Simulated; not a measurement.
## Tuning the hybrid under G0W0: Rb2CoAgF6 (Fm-3m)

Wanted: the sensitivity of G0W0 for Rb2CoAgF6 (Fm-3m) to the exact-exchange fraction.

Main program and level: unnamed code; G0W0 on a series of starts, plane waves, PAW.

In doubt: one-shot GW on d or f shells is unsure, so the values of those runs are not to be relied on.

## 1. Set-up

The structure is cubic, space group Fm-3m (No. 225). The conventional cell has a = 8.604 Å, b = 8.604 Å, c = 8.604 Å, α = 90.00°, β = 90.00°, γ = 90.00°. Rb has 12 F at 3.05 Å nearest. Nearest to Co lie 6 F at 1.90 Å. Ag has 6 F at 2.41 Å nearest. Nearest to F lie 1 Co at 1.90 Å and 1 Ag at 2.41 Å and 4 Rb at 3.05 Å. Farther neighbours and most contacts between anions are not listed.

Coordinates:

```cif
data_structure
_symmetry_space_group_name_H-M 'P 1'
_symmetry_Int_Tables_number 1
_cell_length_a 6.0837
_cell_length_b 6.0837
_cell_length_c 6.0837
_cell_angle_alpha 60.000
_cell_angle_beta 60.000
_cell_angle_gamma 60.000
_cell_volume 159.22
loop_
_atom_site_label
_atom_site_type_symbol
_atom_site_fract_x
_atom_site_fract_y
_atom_site_fract_z
_atom_site_occupancy
Rb1 Rb 0.25000 0.25000 0.25000 1
Rb2 Rb 0.75000 0.75000 0.75000 1
Co3 Co 0.00000 0.00000 0.00000 1
Ag4 Ag 0.50000 0.50000 0.50000 1
F5 F 0.22035 0.22035 0.77965 1
F6 F 0.22035 0.77965 0.77965 1
F7 F 0.77965 0.77965 0.22035 1
F8 F 0.22035 0.77965 0.22035 1
F9 F 0.77965 0.22035 0.77965 1
F10 F 0.77965 0.22035 0.22035 1
```

The cell and positions are those that the Materials Project relaxed with its own functionals (PBE, PBE+U or r2SCAN), kept fixed.

## 2. Start PBE

Now the one-shot GW correction: screening in the RPA, then the self-energy of the levels asked for. This step takes PAW set soft_1 files.

This step: G0W0 on PBE, plane waves, PAW; PAW set soft_1.

The input, input.yaml:

```yaml
crystal:
  lattice:
    - [0.0, 4.3018226235, 4.3018226235]
    - [4.3018226235, 0.0, 4.3018226235]
    - [4.3018226235, 4.3018226235, 0.0]
  atoms:
    - { symbol: Rb, position: [0.25, 0.25, 0.25] }
    - { symbol: Rb, position: [0.75, 0.75, 0.75] }
    - { symbol: Co, position: [0.0, 0.0, 0.0] }
    - { symbol: Ag, position: [0.5, 0.5, 0.5] }
    - { symbol: F, position: [0.220346, 0.220346, 0.779654] }
    - { symbol: F, position: [0.220346, 0.779654, 0.779654] }
    - { symbol: F, position: [0.779654, 0.779654, 0.220346] }
    - { symbol: F, position: [0.220346, 0.779654, 0.220346] }
    - { symbol: F, position: [0.779654, 0.220346, 0.779654] }
    - { symbol: F, position: [0.779654, 0.220346, 0.220346] }
kpoints:
  mp_grid: { grid: [2, 2, 2] }
hamiltonian:
  xc: pbe
  pseudopotentials: { kind: paw, paw: { folder: soft_1 } }
scf:
  occupations: { method: fixed }
gw:
  n_empty_bands: 664
  ecut_chi: 150.0
  qp_bands: [v3, c3]
  qp_kpoints: band_edges
  screening: { model: contour_deformation }
```

Started as:

```bash
> dft run input.yaml --threads 2 --pin off --max-ram 92160MiB --backend cuda --events-out ev --progress --plain --runs-dir out --devices 1 --max-vram 13GiB
```

Numbers of over 12 decimals in the logs are rounded to 6 here.

The program printed:

```text
GPUs: using 1 of 1 available (devices: 1).
Engine: dft, x86_64-unknown-linux-gnu
Pseudopotentials: kind: paw
Pseudopotential: Rb, paw, valence charge 9, recommended cutoff 420 eV (normal), soft_1/Rb.paw
Pseudopotential: Co, paw, valence charge 17, recommended cutoff 420 eV (normal), soft_1/Co.paw
Pseudopotential: Ag, paw, valence charge 19, recommended cutoff 420 eV (normal), soft_1/Ag.paw
Pseudopotential: F, paw, valence charge 7, recommended cutoff 420 eV (normal), soft_1/F.paw
Functional definition: PBE
  parameter kappa = 0.804
  parameter beta = 0.066725
  exchange = pbe_x(kappa = kappa, mu = beta*pi^2/3)
  correlation = pbe_c(beta = beta)
device memory: the entry about to start is reckoned to put 2.7 GiB on a device that reports 70.7 GiB free (of which the cap on the GPU budget leaves the run 13.0 GiB)
GPU FFT provider: cuFFT
GPU libraries: cuBLAS 13.8.2, cuFFT 12.4.0, cuSOLVER 12.3.4
Crystal: 10 atoms, lattice volume = 159.216 Å³
Basis set: ecut = 420 eV, 3119 PW (Γ)
Bands: 58, of which v1, the nominal top of the filled ones, is band 48 counted from 1 (47 counted from 0)
Symmetry: 48 space group operations
Space group: Fm-3m (ITA 225), of the structure as read, at distance tolerance 5.4e-5 Å
k-points: 3 of 8
Non-local potential: Rb, projectors of the file, l = 0: 3, l = 1: 2, l = 2: 2
Non-local potential: Co, projectors of the file, l = 0: 3, l = 1: 2, l = 2: 3, l = 3: 1
Non-local potential: Ag, projectors of the file, l = 0: 3, l = 1: 2, l = 2: 2, l = 3: 1
Non-local potential: F, projectors of the file, l = 0: 2, l = 1: 2, l = 2: 1
PAW form: soft (Blöchl's): semilocal exchange-correlation on the pseudo side does not see the compensation charge
PAW one-centre angular grid: Rb, 110 points (default); XC on 64 Gauss nodes
PAW one-centre angular grid: Co, 590 points (default); XC on 64 Gauss nodes
PAW one-centre angular grid: Ag, 590 points (default); XC on 64 Gauss nodes
PAW one-centre angular grid: F, 110 points (default); XC on 64 Gauss nodes
Initial density: superposition of atomic densities (chi_scale 0.1, normalization cell, long waves kept (reshape's long-wave potential 0.02 eV rms))
Initial wavefunctions: pseudopotential atomic-orbital guess
GPU buffer pool allocated for 91125 grid points (all kernels)
GPU transforms: local potential and band sums: pruned to the plane-wave sphere, on 45×45×45
Functional: x = pbe(κ = 0.804, μ = 0.219515), c = pbe(β = 0.066725)
SCF iter   1: F=—  HF=-24130.867807 eV  |F-HF|=—  |Δ(HF+E_count)|=         —  Δρ=3.54e-1  dr2=1.62e2  ethr=3.10e-3  ⟨swp⟩=5.0  Hψ=548  notcnv=0  defer=24
preconditioner: auto → Resta (q_TF=auto, 2.508 Å⁻¹)  ε∞=4.9  [insulator: Δε(μ)=0.181 eV  Ē_g=12.951 eV  n_scr=50 (ndim 8)  ℏωp=25.7 eV  f_vac=0.025  ε∞_Penn≈4.9]
SCF iter   2: F=—  HF=-24151.567013 eV  |F-HF|=—  |Δ(HF+E_count)|=    2.07e1  Δρ=6.10e-1  dr2=5.75e2  ethr=3.10e-3  ⟨swp⟩=5.3  Hψ=536  notcnv=0  defer=22  recentre
SCF iter   3: F=—  HF=-24107.921275 eV  |F-HF|=—  |Δ(HF+E_count)|=    4.36e1  Δρ=8.46e-2  dr2=1.00e1  ethr=3.10e-3  ⟨swp⟩=3.0  Hψ=509  notcnv=0  defer=21
SCF iter   4: F=—  HF=-24106.346589 eV  |F-HF|=—  |Δ(HF+E_count)|=    1.57e0  Δρ=3.67e-2  dr2=1.66e0  ethr=3.10e-3  ⟨swp⟩=2.0  Hψ=231  notcnv=0  defer=24
SCF iter   5: F=—  HF=-24106.062383 eV  |F-HF|=—  |Δ(HF+E_count)|=   2.84e-1  Δρ=2.02e-2  dr2=4.44e-1  ethr=1.73e-3  ⟨swp⟩=2.0  Hψ=303  notcnv=0  defer=24
SCF iter   6: F=—  HF=-24106.048776 eV  |F-HF|=—  |Δ(HF+E_count)|=   1.36e-2  Δρ=8.38e-3  dr2=1.01e-1  ethr=4.62e-4  ⟨swp⟩=2.0  Hψ=216  notcnv=0  defer=24
SCF iter   7: F=—  HF=-24106.043858 eV  |F-HF|=—  |Δ(HF+E_count)|=   4.92e-3  Δρ=2.81e-3  dr2=1.66e-2  ethr=1.05e-4  ⟨swp⟩=2.0  Hψ=182  notcnv=0  defer=24
SCF iter   8: F=—  HF=-24106.042316 eV  |F-HF|=—  |Δ(HF+E_count)|=   1.54e-3  Δρ=1.08e-3  dr2=2.01e-3  ethr=1.73e-5  ⟨swp⟩=2.0  Hψ=181  notcnv=0  defer=24
[...]
SCF iter  14: F=-24106.041624 eV  HF=-24106.041624 eV  |F-HF|=3.03e-9  |Δ(HF+E_count)|=   7.98e-8  Δρ=2.45e-6  dr2=8.46e-9  ethr=1.04e-10  ⟨swp⟩=10.3  Hψ=607  notcnv=0
SCF 1 converged in 14 iterations: F = -24106.041624 eV  dr2 = 8.46e-9
[...]
device memory: the entry about to start is reckoned to put 3.4 GiB on a device that reports 67.1 GiB free (of which the cap on the GPU budget leaves the run 13.0 GiB)
NSCF: frozen V_eff on 3 k-points
[...]
device memory: the entry about to start is reckoned to put 4.0 GiB on a device that reports 67.0 GiB free (of which the cap on the GPU budget leaves the run 13.0 GiB)
NSCF: frozen V_eff on 3 k-points
G₀W₀ screening: q 1/3
[... further progress lines ...]
device memory: the entry about to start is reckoned to put 1.2 GiB on a device that reports 56.2 GiB free (of which the cap on the GPU budget leaves the run 13.0 GiB)
NSCF: frozen V_eff on 1 k-points
device memory: the entry about to start is reckoned to put 1.2 GiB on a device that reports 56.1 GiB free (of which the cap on the GPU budget leaves the run 13.0 GiB)
NSCF: frozen V_eff on 1 k-points
SCF converged after 14 iterations
Free energy (F): -24106.041624 eV
Harris-Foulkes:  -24106.041624 eV  (|F-HF|=3.03e-9)
Internal energy: -24106.041624 eV  (E = F + TS)
E sigma→0 (E₀):  -24106.041624 eV
Fermi energy:    5.563018 eV
--- Per-component energies (eV) ---
  E_band       = -1129.693593
  E_kinetic    = 2303.479517
  E_local      = -12587.443969  (includes V_loc(G=0)·N_el)
  E_nonlocal   = 1366.180661
  E_hartree    = 5262.340224
  E_xc         = -959.029326
  E_vxc        = -1167.430552  (∫ρ·V_xc dr)
  E_paw        = -12000.646104  (= ΣΔE_a)
  E_vpaw       = -1569.162536  (= ΣTr[D̂ρ^β])
  E_aug_tail   = 0.004491  (compensation charges beyond the density's cutoff)
  E_ewald      = -7490.927116
  E_smearing   = -0.000000  (= −TS)
  E_closure    = -0.000000  (closes the sum)
  Σ components = -24106.041624   (vs F -24106.041624, Δ=0.00e0)
--- Band table (eV) ---
  k-point 0: bands = [... 44 lower, 4.1861, 5.5630, 5.5630, 5.5630, 7.4318, 7.4318, 8.5140, 12.5523, ... 6 higher]
  k-point 1: bands = [... 44 lower, 4.7371, 5.4752, 5.5152, 5.5152, 7.0064, 7.0064, 9.7275, 11.8955, ... 6 higher]
  k-point 2: bands = [... 44 lower, 4.3494, 5.5198, 5.5548, 5.5548, 6.5021, 7.4335, 10.4134, 11.9846, ... 6 higher]
--- G₀W₀: contour deformation, 7 samples at zero and on the imaginary axis and 1 off it, 8 q-points, 664 empty bands' worth ---
  eigenvalues of the whole cell's RPA ε∞ on this k-mesh (on a slab, of 1 + 4πα/V) = 4.0579, 4.0579, 4.0579; static W/v taken at q = 0 is 0.246430
  gw.qp_kpoints: band_edges: 3 of 3 stored k-points solved, in 1 pass; an edge of the gap read off the rows below is read off those points alone
  `?` marks the rows in doubt; gw_qp.tsv's column doubts and the gw_qp event give each row's grounds
    ik  band        ε_KS         Σx   Σc(E_QP)       V_xc       Z   E_QP_lin       E_QP  E_QP is
     0    46      5.5630   -41.9496     8.7211   -32.8610  0.5875     5.1839     5.1956  root ?
     0    47      5.5630   -41.9496     8.7211   -32.8610  0.5875     5.1839     5.1956  root ?
     0    48      5.5630   -41.9496     8.7211   -32.8610  0.5875     5.1839     5.1956  root ?
     0    49      7.4318   -25.4265    -6.3315   -32.8875  0.5936     8.7146     8.5613  root ?
     0    50      7.4318   -25.4265    -6.3315   -32.8875  0.5936     8.7146     8.5613  root ?
     0    51      8.5140    -7.7887    -4.3563   -12.7086  0.7549     9.0952     9.0777  root
     1    46      5.4752   -42.0018     8.8865   -32.7985  0.5770     5.1490     5.1583  root ?
     1    47      5.5152   -42.0658     8.8634   -32.8721  0.5806     5.1752     5.1850  root ?
     1    48      5.5152   -42.0658     8.8634   -32.8721  0.5806     5.1752     5.1850  root ?
     1    49      7.0064   -23.9108    -7.1125   -32.3182  0.6079     8.4643     8.3013  root ?
     1    50      7.0064   -23.9108    -7.1125   -32.3182  0.6079     8.4643     8.3013  root ?
     1    51      9.7275    -9.6406    -4.4862   -14.8331  0.8078    10.5131    10.4338  root
     2    46      5.5198   -41.9318     8.7559   -32.8234  0.5835     5.1561     5.1673  root ?
     2    47      5.5548   -42.2247     8.8762   -33.0115  0.5831     5.2078     5.2178  root ?
     2    48      5.5548   -42.2247     8.8762   -33.0115  0.5831     5.2078     5.2178  root ?
     2    49      6.5021   -21.3892    -6.7334   -29.4154  0.6416     7.9137     7.7950  root ?
     2    50      7.4335   -25.4266    -6.3475   -32.9034  0.5930     8.7188     8.5628  root ?
     2    51     10.4134   -12.2434    -5.1421   -18.3580  1.9532    13.0797    11.3859  root ?
```

Wall time 17 s (1 × NVIDIA H100 80GB HBM3 (shared by 6 runs) with 2 threads of AMD EPYC 7R13 (Zen 3), shared host); peak memory 1.4 GiB; 11 s of CPU time.

Reading the cycles: dr2 is the Hartree energy of the density residual (eV), the measure of convergence; HF is the Harris–Foulkes estimate of the energy, which meets the free energy F at convergence.

This step gave:

```
bands summed                                 : 712
RPA ε∞ on this mesh (eigenvalues)            : 4.058, 4.058, 4.058
plane waves in the screening matrix          : 645
q-points in the mesh                         : 8
G0W0 gap on the mesh                         : 2.577 eV
k of the valence top                         : 0, -0.5, -0.5
k of the conduction bottom                   : 0, -0.5, -0.5
starting gap on the mesh                     : 0.9391 eV
Z at the valence top                         : 0.5831
Z at the conduction bottom                   : 0.6416
least direct G0W0 gap on the computed points : 2.577 eV
```

The gap on the mesh goes from 0.94 eV to 2.58 eV, a correction of +1.64 eV. The program marks an edge row as in doubt. Between the two edge states, bare exchange in place of the xc potential would open the gap by 17.24 eV, and correlation takes back 15.61 eV.

## 3. Start PBE with 5 % exact exchange

The share of exact exchange in the start is moved, to follow start and result together. These starts are built on PBE, whatever the semilocal base run was.

This step: G0W0 on PBE with a share 0.05 of exact exchange, plane waves, PAW; PAW set soft_1.

Edit input.yaml of step 2 so:

```diff
@@ -19,3 +19,3 @@
 hamiltonian:
-  xc: pbe
+  xc: { exchange: pbe, correlation: pbe, exx: { coeff: 0.05 } }
   pseudopotentials: { kind: paw, paw: { folder: soft_1 } }
```

The program printed:

```text
GPUs: using 1 of 1 available (devices: 1).
[...]
davidson cushion auto → on  (no smearing: the cushion is to keep the highest requested band from converging to the state above it; pin scf.eigensolver.cushion to override)
[...]
GPU FFT provider: cuFFT
GPU libraries: cuBLAS 13.8.2, cuFFT 12.4.0, cuSOLVER 12.3.4
Crystal: 10 atoms, lattice volume = 159.216 Å³
Basis set: ecut = 420 eV, 3119 PW (Γ)
Bands: 58, of which v1, the nominal top of the filled ones, is band 48 counted from 1 (47 counted from 0)
Symmetry: 48 space group operations
[...]
k-points: 3 of 8
[...]
GPU buffer pool allocated for 91125 grid points (all kernels)
[...]
SCF iter   1: F=—  HF=-24130.736356 eV  |F-HF|=—  |Δ(HF+E_count)|=         —  Δρ=3.54e-1  dr2=1.62e2  ethr=1.00e-1  ⟨swp⟩=7.0  Hψ=582  notcnv=0
[...]
0    51      8.7232    -7.6441    -4.1825   -12.3878  0.7873     9.2960     9.2843  root
     1    46      4.7595   -41.9958     8.4939   -33.2851  0.6229     4.5399     4.5426  root
     1    47      4.8039   -42.0285     8.4673   -33.3294  0.6258     4.5692     4.5722  root
     1    48      4.8039   -42.0285     8.4673   -33.3294  0.6258     4.5692     4.5722  root
     1    49      7.1920   -23.6499    -6.9291   -31.9246  0.6456     8.6619     8.5376  root ?
     1    50      7.1920   -23.6499    -6.9291   -31.9246  0.6456     8.6619     8.5376  root ?
     1    51      9.9678    -9.4250    -4.2860   -14.4345  0.7786    10.6343    10.6913  root
     2    46      4.8289   -41.7383     8.2583   -33.2000  0.6313     4.5446     4.5490  root
     2    47      4.8442   -42.1607     8.4748   -33.4494  0.6276     4.6047     4.6078  root
     2    48      4.8442   -42.1607     8.4748   -33.4494  0.6276     4.6047     4.6078  root
     2    49      6.6862   -21.1434    -6.5990   -29.0530  0.6756     8.0881     7.9969  root
     2    50      7.6092   -25.1125    -6.2736   -32.6109  0.6347     8.9541     8.8339  root ?
     2    51     10.6798   -12.0619    -4.8427   -17.9562  0.5631    11.1603    11.7315  root ?
[key lines of the parts left out:]
Free energy (F): -24107.186725 eV
Fermi energy:    4.876831 eV
```

Elapsed: 37 s, on 1 × NVIDIA H100 80GB HBM3 (shared by 6 runs) with 2 threads; peak memory 1.5 GiB.

This step gave:

| Quantity | Value |
| --- | --- |
| bands summed | 712 |
| RPA ε∞ on this mesh (eigenvalues) | 3.444, 3.444, 3.444 |
| plane waves in the screening matrix | 645 |
| q-points in the mesh | 8 |
| G0W0 gap on the mesh | 3.389 eV |
| k of the valence top | 0, -0.5, -0.5 |
| k of the conduction bottom | 0, -0.5, -0.5 |
| starting gap on the mesh | 1.809 eV |
| Z at the valence top | 0.6276 |
| Z at the conduction bottom | 0.6756 |
| least direct G0W0 gap on the computed points | 3.389 eV |

Against the run with 2×2×2 mesh, 664 empty bands, screening to 150 eV, PAW set soft_1 files on PBE, the gap moves by +0.81 eV, while the start moved by +0.87 eV.

## 4. Start PBE with 10 % exact exchange

This step: G0W0 on PBE with a share 0.1 of exact exchange, plane waves, PAW; PAW set soft_1.

Edit input.yaml of step 3 so:

```diff
@@ -19,3 +19,3 @@
 hamiltonian:
-  xc: { exchange: pbe, correlation: pbe, exx: { coeff: 0.05 } }
+  xc: { exchange: pbe, correlation: pbe, exx: { coeff: 0.1 } }
   pseudopotentials: { kind: paw, paw: { folder: soft_1 } }
```

The program printed:

```text
GPUs: using 1 of 1 available (devices: 1).
[...]
GPU FFT provider: cuFFT
GPU libraries: cuBLAS 13.8.2, cuFFT 12.4.0, cuSOLVER 12.3.4
Crystal: 10 atoms, lattice volume = 159.216 Å³
Basis set: ecut = 420 eV, 3119 PW (Γ)
Bands: 58, of which v1, the nominal top of the filled ones, is band 48 counted from 1 (47 counted from 0)
Symmetry: 48 space group operations
[...]
k-points: 3 of 8
[...]
1    47      4.1546   -35.5981     4.9114   -29.9179  0.7218     3.3622     3.3859  root
[...]
2    47      4.1324   -42.0240     8.0951   -33.8304  0.6621     4.0336     4.0339  root
     2    48      4.1555   -41.2663     7.6842   -33.3814  0.6706     3.9531     3.9547  root
     2    49      6.8841   -20.9002    -6.4647   -28.6599  0.7029     8.2421     8.1791  root
     2    50      7.7979   -24.8026    -6.2118   -32.2791  0.6670     9.1501     9.0625  root
     2    51     10.9445   -11.8961    -4.4976   -17.5692  0.5859    11.4646    12.1201  root ?
[key lines of the parts left out:]
Free energy (F): -24108.378900 eV
Fermi energy:    4.206507 eV
```

Elapsed: 40 s, on 1 × NVIDIA H100 80GB HBM3 (shared by 6 runs) with 2 threads; peak memory 1.6 GiB.

This step gave:

- bands summed: 712
- RPA ε∞ on this mesh (eigenvalues): 3.030, 3.030, 3.030
- plane waves in the screening matrix: 645
- G0W0 gap on the mesh: 4.145 eV
- k of the valence top: 0, -0.5, -0.5
- k of the conduction bottom: 0, -0.5, -0.5
- starting gap on the mesh: 2.678 eV
- least direct G0W0 gap on the computed points: 4.145 eV

Against the run with 2×2×2 mesh, 664 empty bands, screening to 150 eV, PAW set soft_1 files on PBE with 5 % exact exchange, the gap moves by +0.76 eV, while the start moved by +0.87 eV.

## 5. Start PBE with 15 % exact exchange

This step: G0W0 on PBE with a share 0.15 of exact exchange, plane waves, PAW; PAW set soft_1.

Edit input.yaml of step 4 so:

```diff
@@ -19,3 +19,3 @@
 hamiltonian:
-  xc: { exchange: pbe, correlation: pbe, exx: { coeff: 0.1 } }
+  xc: { exchange: pbe, correlation: pbe, exx: { coeff: 0.15 } }
   pseudopotentials: { kind: paw, paw: { folder: soft_1 } }
```

The program printed:

```text
GPUs: using 1 of 1 available (devices: 1).
[...]
GPU FFT provider: cuFFT
GPU libraries: cuBLAS 13.8.2, cuFFT 12.4.0, cuSOLVER 12.3.4
Crystal: 10 atoms, lattice volume = 159.216 Å³
Basis set: ecut = 420 eV, 3119 PW (Γ)
Bands: 58, of which v1, the nominal top of the filled ones, is band 48 counted from 1 (47 counted from 0)
Symmetry: 48 space group operations
[...]
k-points: 3 of 8
[...]
1    46      3.3807   -41.7015     7.7205   -34.0486  0.6905     3.4482     3.4484  root
     1    47      3.8441   -35.6646     4.6586   -30.3321  0.7503     3.1569     3.1703  root
[...]
2    48      3.5225   -40.3015     6.9339   -33.2041  0.7082     3.3584     3.3592  root
     2    49      7.0962   -20.6554    -6.3398   -28.2364  0.7261     8.3807     8.3375  root
     2    50      8.0007   -24.4969    -6.1562   -31.9101  0.6938     9.3204     9.2578  root
     2    51     11.2077   -11.7458    -4.8538   -17.1972  0.7047    11.8496    11.8053  root
[key lines of the parts left out:]
Free energy (F): -24109.616527 eV
Fermi energy:    3.844075 eV
```

It took 37 s on 1 × NVIDIA H100 80GB HBM3 (shared by 6 runs) with 2 threads; peak memory 1.6 GiB.

This step gave:

* bands summed: 712
* RPA ε∞ on this mesh (eigenvalues): 2.738, 2.738, 2.738
* plane waves in the screening matrix: 645
* G0W0 gap on the mesh: 4.850 eV
* k of the valence top: 0, -0.5, -0.5
* k of the conduction bottom: 0, -0.5, -0.5
* starting gap on the mesh: 3.252 eV
* least direct G0W0 gap on the computed points: 4.850 eV

Against the run with 2×2×2 mesh, 664 empty bands, screening to 150 eV, PAW set soft_1 files on PBE with 10 % exact exchange, the gap moves by +0.70 eV, while the start moved by +0.57 eV.

(Continued in part 2 of 2.)

[Paths, hosts, dates, memory and timing lines, banners, echoed tables and standing remarks are left out of the program output.]

[Logs are printed without paths, hosts, clocks, repeated set-up lines and the standing remarks that a program may print on its own settings, such as how far it seeks lower states.]

[Runs of the session that timed out or met a known fault of the program may be left out.]

[Cells called generated may have been cut or substituted from an entry of the Crystallography Open Database or the Materials Project.]

[Hosts, paths, dates, database ids (printed as entryN), source tags and the programs' standing remarks are cut or masked in the printed files.]
